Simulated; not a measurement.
# V_C (site 1) (−2) in a 108-atom cell of SiC (P6_3mc)

Aim: the structure, spin and electronic states of V_C (site 1) in SiC (P6_3mc) with charge −2. The model is a cell of 108 host atoms with 1 C taken out.

Program: an electronic-structure code. Level of theory: plane-wave PAW DFT, r2SCAN; relaxation and single points of a defect supercell at fixed charge in a uniform background. Results are calculated unless marked as measured.

### 1. Set-up

The cell holds 107 atoms: 54 Si and 53 C. Its edges and angles: a = 8.959 Å, b = 8.959 Å, c = 14.655 Å, α = 90.0°, β = 90.0°, γ = 120.0°. It derives from SiC (space group P6_3mc). Nearest the centre at fractional (0.556, 0.444, 0.542): Si88 at 1.83 Å, Si53 at 1.83 Å, Si100 at 1.83 Å, Si51 at 1.83 Å, C47 at 2.99 Å, C94 at 2.99 Å, C11 at 2.99 Å, C106 at 2.99 Å. The cell carries charge −2.

The host's dielectric constants go in as inputs: (7.09, 7.09, 7.35) for the electrons alone, (10.43, 10.43, 10.95) with the ions, computed on the host (DFPT, PBEsol, on the r2SCAN cell), and a cell off the functional's own equilibrium shifts the ionic part.

The relaxed host is scaled by −3.0 % along all axes; the dielectric constants are those of the unstrained host.

The cell's shortest repeat is 9.0 Å.

### 2. Relaxation, r2SCAN

Each atom starts 0.05 Å or so off its site in a random direction: a symmetric start keeps its symmetry, and would miss off-centre moves and Jahn–Teller distortions. Forces are taken at one point at (¼, ¼, ¼). The cell holds 2 electrons more than the neutral one, with a uniform background that keeps it neutral on the whole.

File qm2.relax/input.yaml:

```yaml
crystal:
  lattice:
    - [2.98630503, 0.0, 0.0]
    - [-1.49315251, 2.58621602, 0.0]
    - [0.0, 0.0, 14.65462847]
  atoms:
    - { symbol: Si, position: [0.33333333, 0.66666667, 0.8329854] }
    - { symbol: Si, position: [0.66666667, 0.33333333, 0.3329854] }
    - { symbol: Si, position: [0.66666667, 0.33333333, 0.66650102] }
    - { symbol: Si, position: [0.33333333, 0.66666667, 0.16650102] }
    - { symbol: Si, position: [0.0, 0.0, 0.49972248] }
    - { symbol: Si, position: [0.0, 0.0, 0.99972248] }
    - { symbol: C, position: [0.0, 0.0, 0.87436694] }
    - { symbol: C, position: [0.0, 0.0, 0.37436694] }
    - { symbol: C, position: [0.33333333, 0.66666667, 0.70799668] }
    - { symbol: C, position: [0.66666667, 0.33333333, 0.20799668] }
    - { symbol: C, position: [0.66666667, 0.33333333, 0.54152848] }
    - { symbol: C, position: [0.33333333, 0.66666667, 0.04152848] }
  supercell: [3, 3, 1]
  defects: [{ vacancy: 58 }]
total_charge: -2
basis:
  ecutwfc: 500
  xc_grid: 2
hamiltonian:
  xc: r2scan
  pseudopotentials: { kind: paw, paw: { folder: soft_1 } }
kpoints:
  mp_grid: { grid: [1, 1, 1], shift: [0.25, 0.25, 0.25] }
scf:
  occupations: { method: fixed }
  max_iter: 100
output:
  forces: true
  charged_corrections:
    epsilon: [7.09, 7.09, 7.35]
    static_epsilon: [10.43, 10.43, 10.95]
relax:
  f_tol: 0.02
  max_steps: 80
  random_displacement: { amplitude: 0.05, seed: 5886 }
checkpoint:
  write: "../qm2.relax.run"
  compress: false
  write_wavefunctions: true
  write_every: 100000
```

The run is started by

```console
$ dft run input.yaml --threads 8 --pin off --max-ram 15073MiB --backend cpu --events-out ev --progress --plain --runs-dir out
```

Numbers of over 12 decimals in the logs are rounded to 6 here.

Log:

```text
[... repeated set-up lines and file paths are left out, and long positions are rounded to six places ...]
Engine: dft, aarch64-unknown-linux-gnu
Pseudopotentials: kind: paw
Pseudopotential: Si, paw, valence charge 4, recommended cutoff 500 eV (meta_gga), soft_1/Si.paw
Pseudopotential: C, paw, valence charge 4, recommended cutoff 500 eV (meta_gga), soft_1/C.paw
Functional definition: r2SCAN
  parameter k0 = 0.174
  parameter k1 = 0.065
  parameter a1 = 4.9479
  exchange = r2scan_x(k0 = k0, k1 = k1, a1 = a1)
  correlation = r2scan_c
Crystal: 107 atoms, lattice volume = 1018.630 Å³
Basis set: ecut = 500 eV, 25889 PW (Γ), exchange–correlation on 144×144×216 points (8 copies of the dense FFT grid, shifted against one another)
Bands: 322, of which v1, the nominal top of the filled ones, is band 215 counted from 1 (214 counted from 0)
Symmetry: 1 space group operations
k-points: 1
Non-local potential: Si, projectors of the file, l = 0: 2, l = 1: 2, l = 2: 1
Non-local potential: C, projectors of the file, l = 0: 2, l = 1: 2, l = 2: 1
PAW form: soft (Blöchl's): semilocal exchange-correlation on the pseudo side does not see the compensation charge
PAW frozen core: Si, regenerated for the run's functional (the file was generated under x = pbe(κ = 0.804, μ = 0.219515), c = pbe(β = 0.066725))
PAW frozen core: C, regenerated for the run's functional (the file was generated under x = pbe(κ = 0.804, μ = 0.219515), c = pbe(β = 0.066725))
PAW one-centre angular grid: Si, 302 points (default); XC on 160 Gauss nodes
PAW one-centre angular grid: C, 302 points (default); XC on 219 of its mesh's 2255 points in the sphere
Initial density: superposition of atomic densities (chi_scale 0.1, normalization cell, long waves kept (reshape's long-wave potential 0.13 eV rms))
Initial wavefunctions: pseudopotential atomic-orbital guess
Functional: x = r2scan, c = r2scan; τ floored in thin density (d = 2e-4 eV/Å³)
SCF iter   1: F=—  HF=-47906.238603 eV  |F-HF|=—  |Δ(HF+E_count)|=         —  Δρ=1.47e-1  dr2=2.59e2  dr2_τ=3.29e1  ethr=3.10e-3  ⟨swp⟩=5.0  Hψ=1106  notcnv=0  defer=103
preconditioner: auto → Resta (q_TF=auto, 2.363 Å⁻¹)  ε∞=3.8  [insulator: Δε(μ)=0.123 eV  Ē_g=14.438 eV  n_scr=244 (ndim 8)  ℏωp=24.1 eV  f_vac=0.000  ε∞_Penn≈3.8]
SCF iter   2: F=—  HF=-47841.350348 eV  |F-HF|=—  |Δ(HF+E_count)|=    6.49e1  Δρ=5.39e-2  dr2=3.22e1  dr2_τ=2.88e0  ethr=3.10e-3  ⟨swp⟩=3.0  Hψ=684  notcnv=0  defer=103
SCF iter   3: F=—  HF=-47843.780414 eV  |F-HF|=—  |Δ(HF+E_count)|=    2.43e0  Δρ=2.31e-2  dr2=1.89e1  dr2_τ=1.46e-1  ethr=3.10e-3  ⟨swp⟩=3.0  Hψ=522  notcnv=0  defer=102
SCF iter   4: F=—  HF=-47841.938899 eV  |F-HF|=—  |Δ(HF+E_count)|=    1.84e0  Δρ=1.32e-2  dr2=1.52e0  dr2_τ=4.62e-2  ethr=3.10e-3  ⟨swp⟩=3.0  Hψ=342  notcnv=0  defer=103
SCF iter   5: F=—  HF=-47842.549443 eV  |F-HF|=—  |Δ(HF+E_count)|=   6.11e-1  Δρ=9.32e-3  dr2=1.17e1  dr2_τ=2.41e-2  ethr=3.53e-4  ⟨swp⟩=4.0  Hψ=612  notcnv=0  defer=105  recentre
SCF iter   6: F=—  HF=-47842.139972 eV  |F-HF|=—  |Δ(HF+E_count)|=   4.09e-1  Δρ=4.93e-3  dr2=4.92e-1  dr2_τ=3.15e-3  ethr=3.53e-4  ⟨swp⟩=3.0  Hψ=331  notcnv=0  defer=105
SCF iter   7: F=—  HF=-47842.143989 eV  |F-HF|=—  |Δ(HF+E_count)|=   4.02e-3  Δρ=1.35e-3  dr2=7.42e-2  dr2_τ=2.70e-4  ethr=1.14e-4  ⟨swp⟩=2.0  Hψ=332  notcnv=0  defer=105
SCF iter   8: F=—  HF=-47842.142422 eV  |F-HF|=—  |Δ(HF+E_count)|=   1.57e-3  Δρ=8.25e-4  dr2=7.24e-2  dr2_τ=1.06e-4  ethr=1.73e-5  ⟨swp⟩=3.0  Hψ=226  notcnv=0  defer=105
SCF iter   9: F=—  HF=-47842.139648 eV  |F-HF|=—  |Δ(HF+E_count)|=   2.77e-3  Δρ=6.24e-4  dr2=1.62e-2  dr2_τ=9.67e-5  ethr=1.68e-5  ⟨swp⟩=2.0  Hψ=225  notcnv=0  defer=105
SCF iter  10: F=—  HF=-47842.138802 eV  |F-HF|=—  |Δ(HF+E_count)|=   8.47e-4  Δρ=2.23e-4  dr2=2.28e-3  dr2_τ=9.55e-6  ethr=3.78e-6  ⟨swp⟩=2.0  Hψ=355  notcnv=0  defer=105
SCF iter  11: F=—  HF=-47842.138929 eV  |F-HF|=—  |Δ(HF+E_count)|=   1.27e-4  Δρ=1.29e-4  dr2=1.23e-3  dr2_τ=5.67e-6  ethr=5.31e-7  ⟨swp⟩=3.0  Hψ=459  notcnv=0  defer=103
SCF iter  12: F=—  HF=-47842.138902 eV  |F-HF|=—  |Δ(HF+E_count)|=   2.75e-5  Δρ=7.39e-5  dr2=4.33e-4  dr2_τ=4.15e-7  ethr=2.87e-7  ⟨swp⟩=1.0  Hψ=221  notcnv=0  defer=103
SCF iter  13: F=—  HF=-47842.138887 eV  |F-HF|=—  |Δ(HF+E_count)|=   1.44e-5  Δρ=1.90e-5  dr2=1.65e-5  dr2_τ=9.24e-8  ethr=1.01e-7  ⟨swp⟩=2.0  Hψ=223  notcnv=0  defer=103
SCF iter  14: F=-47842.138885 eV  HF=-47842.138887 eV  |F-HF|=1.84e-6  |Δ(HF+E_count)|=   1.97e-7  Δρ=6.26e-6  dr2=2.25e-6  dr2_τ=9.81e-9  ethr=2.33e-9  ⟨swp⟩=4.0  Hψ=859  notcnv=0
SCF 1 converged in 14 iterations: F = -47842.138885 eV  dr2 = 2.25e-6
  greatest PAW one-centre occupation: 0.685 electrons in one spin orbital (limit 2), on the C atom at site 69 (counted from 0), in its partial waves of l = 0
relax step   1: F+E_penalty+E_count = -47842.13888523 eV  Δ(F+E_penalty+E_count) = +0.000e0 eV  max|allowed force component| = 2.558e0 eV/Å  Δτ_max = 0.0000 Å  (14 SCF iters, dr2 threshold 1.00e-5 eV, accepted)
[... the SCF cycles and remarks between the steps are left out from here to the last step ...]
relax step   2: F+E_penalty+E_count = -47846.02421050 eV  Δ(F+E_penalty+E_count) = -3.885e0 eV  max|allowed force component| = 1.952e0 eV/Å  Δτ_max = 0.1743 Å  (8 SCF iters, dr2 threshold 1.00e-4 eV, accepted)
relax step   3: F+E_penalty+E_count = -47847.80710489 eV  Δ(F+E_penalty+E_count) = -1.783e0 eV  max|allowed force component| = 5.168e-1 eV/Å  Δτ_max = 0.1950 Å  (6 SCF iters, dr2 threshold 1.00e-4 eV, accepted)
relax step   4: F+E_penalty+E_count = -47847.90444095 eV  Δ(F+E_penalty+E_count) = -9.734e-2 eV  max|allowed force component| = 1.891e-1 eV/Å  Δτ_max = 0.0508 Å  (5 SCF iters, dr2 threshold 1.87e-5 eV, accepted)
relax step   5: F+E_penalty+E_count = -47847.91780461 eV  Δ(F+E_penalty+E_count) = -1.336e-2 eV  max|allowed force component| = 6.841e-2 eV/Å  Δτ_max = 0.0178 Å  (5 SCF iters, dr2 threshold 2.51e-6 eV, accepted)
relax step   6: F+E_penalty+E_count = -47847.92108077 eV  Δ(F+E_penalty+E_count) = -3.276e-3 eV  max|allowed force component| = 6.773e-2 eV/Å  Δτ_max = 0.0099 Å  (5 SCF iters, dr2 threshold 6.12e-7 eV, accepted)
relax step   7: F+E_penalty+E_count = -47847.91126418 eV  Δ(F+E_penalty+E_count) = +9.817e-3 eV  max|allowed force component| = 3.830e-1 eV/Å  Δτ_max = 0.0472 Å  (6 SCF iters, dr2 threshold 6.00e-7 eV, rejected (line search))
relax step   8: F+E_penalty+E_count = -47847.92328285 eV  Δ(F+E_penalty+E_count) = -2.202e-3 eV  max|allowed force component| = 4.008e-2 eV/Å  Δτ_max = 0.0172 Å  (6 SCF iters, accepted)
relax step   9: F+E_penalty+E_count = -47847.88618229 eV  Δ(F+E_penalty+E_count) = +3.710e-2 eV  max|allowed force component| = 5.606e-1 eV/Å  Δτ_max = 0.0717 Å  (6 SCF iters, dr2 threshold 5.62e-7 eV, rejected (line search))
relax step  10: F+E_penalty+E_count = -47847.92370860 eV  Δ(F+E_penalty+E_count) = -4.258e-4 eV  max|allowed force component| = 4.248e-2 eV/Å  Δτ_max = 0.0196 Å  (7 SCF iters, accepted)
relax step  11: F+E_penalty+E_count = -47847.92397862 eV  Δ(F+E_penalty+E_count) = -2.700e-4 eV  max|allowed force component| = 1.137e-2 eV/Å  Δτ_max = 0.0067 Å  (4 SCF iters, dr2 threshold 6.32e-7 eV, accepted)
iter 1 solved again at ethr=1.10e-10 eV; its pass at ethr=3.10e-3 eV (dr2=4.71e-7 eV) is discarded
SCF iter   1: F=—  HF=-47847.923978 eV  |F-HF|=—  |Δ(HF+E_count)|=         —  Δρ=8.07e-6  dr2=4.71e-7  dr2_τ=2.47e-8  ethr=1.10e-10  ⟨swp⟩=1.0  Hψ=726  notcnv=0  defer=102
SCF iter   2: F=—  HF=-47847.923979 eV  |F-HF|=—  |Δ(HF+E_count)|=   1.29e-7  Δρ=4.84e-6  dr2=1.53e-7  dr2_τ=3.13e-9  ethr=1.10e-10  ⟨swp⟩=2.0  Hψ=223  notcnv=0  defer=102
SCF iter   3: F=-47847.923979 eV  HF=-47847.923979 eV  |F-HF|=3.83e-9  |Δ(HF+E_count)|=   1.02e-7  Δρ=1.08e-6  dr2=1.52e-8  dr2_τ=1.62e-9  ethr=2.33e-11  ⟨swp⟩=5.0  Hψ=920  notcnv=0
SCF 12 converged in 3 iterations: F = -47847.923979 eV  dr2 = 1.52e-8
relax step  12: F+E_penalty+E_count = -47847.92397872 eV  Δ(F+E_penalty+E_count) = -9.624e-8 eV  max|allowed force component| = 1.142e-2 eV/Å  Δτ_max = 0.0000 Å  (3 SCF iters, accepted)
NSCF: frozen V_eff on 1 k-points
the band table was solved once a step of the walk had ended and its energy, with any forces and stress, was formed, with the checks that follow a solve (1717 applications of the Hamiltonian). They found nothing against the state; [...]
iter 1 solved again at ethr=3.55e-12 eV; its pass at ethr=3.10e-3 eV (dr2=1.52e-8 eV) is discarded
SCF iter   1: F=—  HF=-47847.923979 eV  |F-HF|=—  |Δ(HF+E_count)|=         —  Δρ=1.08e-6  dr2=1.52e-8  dr2_τ=1.63e-9  ethr=3.55e-12  ⟨swp⟩=1.0  Hψ=896  notcnv=0
SCF iter   2: F=-47847.923979 eV  HF=-47847.923979 eV  |F-HF|=1.70e-9  |Δ(HF+E_count)|=   1.06e-9  Δρ=5.60e-7  dr2=2.56e-9  dr2_τ=1.20e-10  ethr=3.54e-12  ⟨swp⟩=4.0  Hψ=707  notcnv=0
SCF 13 converged in 2 iterations: F = -47847.923979 eV  dr2 = 2.56e-9
NSCF: frozen V_eff on 1 k-points
the band table was solved once a step of the walk had ended and its energy, with any forces and stress, was formed, with the checks that follow a solve (1046 applications of the Hamiltonian). They found nothing against the state; [...]
SCF converged after 2 iterations
Free energy (F): -47847.923979 eV
Harris-Foulkes:  -47847.923979 eV  (|F-HF|=1.70e-9)
Internal energy: -47847.923979 eV  (E = F + TS)
E sigma→0 (E₀):  -47847.923979 eV
Fermi energy:    12.335863 eV
--- Per-component energies (eV) ---
  E_band       = 1757.688469
  E_kinetic    = 7417.666817
  E_local      = -4786.626445  (includes V_loc(G=0)·N_el)
  E_nonlocal   = 2420.832772
  E_hartree    = 1689.127232
  E_xc         = -5541.588203
  E_vxc        = -6450.976684  (∫ρ·V_xc dr)
  E_paw        = -33395.452133  (= ΣΔE_a)
  E_vpaw       = -520.517513  (= ΣTr[D̂ρ^β])
  E_aug_tail   = 0.000773  (compensation charges beyond the density's cutoff)
  E_vtau       = 299.054246  (kinetic-family band-sum trace: ∫τ·v_τ [+ j·A + Jᵃ·Aᵃ] dr)
  E_ewald      = -15646.444389
  E_core_change = -5.440403  (= ΣΔE_core)
  E_smearing   = -0.000000  (= −TS)
  E_closure    = 0.000000  (closes the sum)
  E_deformation_potential = -39.382561  (in the stress; not in F)
  Σ components = -47847.923979   (vs F -47847.923979, Δ=0.00e0)
--- Forces (eV/Å), atoms counted from 1 ---
  atom   1  Si    -0.00079785     0.00101423    -0.00063896
  atom   2  Si     0.00130320     0.00052130     0.00108260
  [... 8 atoms left out ...]
  atom  11  C     -0.00295619     0.00000262    -0.00296173
  [... 11 atoms left out ...]
  atom  23  C     -0.00147130     0.00050803    -0.00094011
  [... 23 atoms left out ...]
  atom  47  C      0.00278847     0.00127993    -0.00090737
  [... 3 atoms left out ...]
  atom  51  Si    -0.01138474     0.00840172    -0.00309681
  [... 1 atom left out ...]
  atom  53  Si    -0.00649358    -0.01013176     0.00569111
  [... 16 atoms left out ...]
  atom  70  C      0.00116224     0.00237231    -0.00006626
  [... 17 atoms left out ...]
  atom  88  Si     0.00567996    -0.00110401    -0.00309834
  [... 5 atoms left out ...]
  atom  94  C      0.00351241     0.00027693     0.00126693
  [... 5 atoms left out ...]
  atom 100  Si     0.00432270     0.00467777     0.00427599
  [... 5 atoms left out ...]
  atom 106  C     -0.00046421     0.00423223    -0.00105128
  [... 1 atom left out ...]
  max |Σ_I F_I| component: 2.50e-2 eV/Å
--- Charged-cell corrections in eV (Makov–Payne, q = -2.000 e, ε = [10.430, 10.430, 10.950]) ---
  F (periodic)     = -47847.923979  (uncorrected; the corrections below are reported, never added to it)
  E_corr1          = +0.686692  (monopole, q²α_M/2ε̄L, of the cell on which ε is isotropic)
  F Makov-Payne    = -47847.237287  (F + E_corr1; no measured alignment; for a localised charge, not one spread in a band: unchecked)
  no potential alignment in this run, which stands beside a crystal: run the host's input off dft write-host-input, and read the two finished runs by dft place-levels (neither reads a slab, a wire or a sheet, whose cell leaves a vacuum)
--- Band table (eV) ---
  k-point 0: bands = ["-6.1138", "-5.6909", "-5.6082", "-5.5636", [... 314 left out ...] "19.8736", "19.9048", "19.9402", "19.9642"]
--- Relaxed structure (12 steps of the walk, 10 accepted, 0 SCFs on fresh bases) ---
  F+E_penalty+E_count = -47847.92397872 eV   max|allowed force component| = 1.142e-2 eV/Å
  atoms:
    - { symbol: Si, position: [0.111551, 0.222490, 0.831697] }
    - { symbol: Si, position: [0.224403, 0.113034, 0.335663] }
    [... 8 atoms left out ...]
    - { symbol: C, position: [0.217334, 0.104225, 0.541182] }
    [... 11 atoms left out ...]
    - { symbol: C, position: [0.221970, 0.442231, 0.540805] }
    [... 23 atoms left out ...]
    - { symbol: C, position: [0.557234, 0.114805, 0.539448] }
    [... 3 atoms left out ...]
    - { symbol: Si, position: [0.544466, 0.457014, 0.645977] }
    [... 1 atom left out ...]
    - { symbol: Si, position: [0.351669, 0.333125, 0.511835] }
    [... 16 atoms left out ...]
    - { symbol: C, position: [0.558018, 0.777537, 0.540700] }
    [... 17 atoms left out ...]
    - { symbol: Si, position: [0.657085, 0.345103, 0.495335] }
    [... 5 atoms left out ...]
    - { symbol: C, position: [0.886263, 0.443150, 0.539647] }
    [... 5 atoms left out ...]
    - { symbol: Si, position: [0.666894, 0.646343, 0.512321] }
    [... 5 atoms left out ...]
    - { symbol: C, position: [0.895833, 0.782495, 0.541190] }
    [... 1 atom left out ...]
```

Elapsed: 2.2 min, on 8 threads of Arm Neoverse V2, shared host; peak memory 2.8 GiB; 17 min of CPU time.

Relaxation path:

```
step  energy less that of the first step (eV)  largest force component (eV/Å)
   1                                   0.0000                          2.5578
   2                                  -3.8853                          1.9523
   3                                  -5.6682                          0.5168
   4                                  -5.7656                          0.1891
   5                                  -5.7789                          0.0684
   6                                  -5.7822                          0.0677
   7                                  -5.7724                          0.3830
   8                                  -5.7844                          0.0401
   9                                  -5.7473                          0.5606
  10                                  -5.7848                          0.0425
  11                                  -5.7851                          0.0114
  12                                  -5.7851                          0.0114
```

Relaxation steps 7, 9 were tried and not accepted.

The atoms that moved most (Å, from the sites as typed, ahead of the random displacement, the mean shift of all atoms taken out):

```
 atom      dx      dy      dz  length
 Si51  -0.158   0.098  -0.296   0.350
Si100   0.091  -0.157   0.189   0.262
 Si53   0.163  -0.001   0.182   0.244
 Si88  -0.141   0.092  -0.060   0.178
 C103   0.010  -0.036   0.082   0.090
  C45  -0.011   0.062  -0.061   0.087
  C56   0.034   0.007   0.078   0.086
  C92  -0.057  -0.020  -0.055   0.082
```

The largest force component ends at 0.0114 eV/Å, within the tolerance of 0.02 eV/Å. The energy fell by 5.79 eV, counted from the randomly displaced start.

Neighbours of the ideal centre at the end:

```
 atom  distance (Å)
 Si51         1.542
Si100         1.627
 Si53         1.643
 Si88         1.699
  C45         2.898
  C92         2.905
 C103         2.912
  C56         2.916
  C47         2.961
  C94         2.969
  C70         2.973
```

Among the atoms that came to bonding distance: Si53–Si51 2.48 Å (from 2.99); Si100–Si51 2.46 Å (from 2.99).

(Continued in part 2 of 2.)

[Logs are printed without paths, hosts, clocks, repeated set-up lines and the standing remarks that a program may print on its own settings, such as how far it seeks lower states.]

[Hosts, paths, dates, database ids (printed as entryN), source tags and the programs' standing remarks are cut or masked in the printed files.]

[A defect's name tells the site on which it was built; relaxed atoms can leave that site.]

[For some hosts the program warned that the k-mesh of the response run may be too coarse for force constants and the static dielectric constant; such warnings are not shown here.]
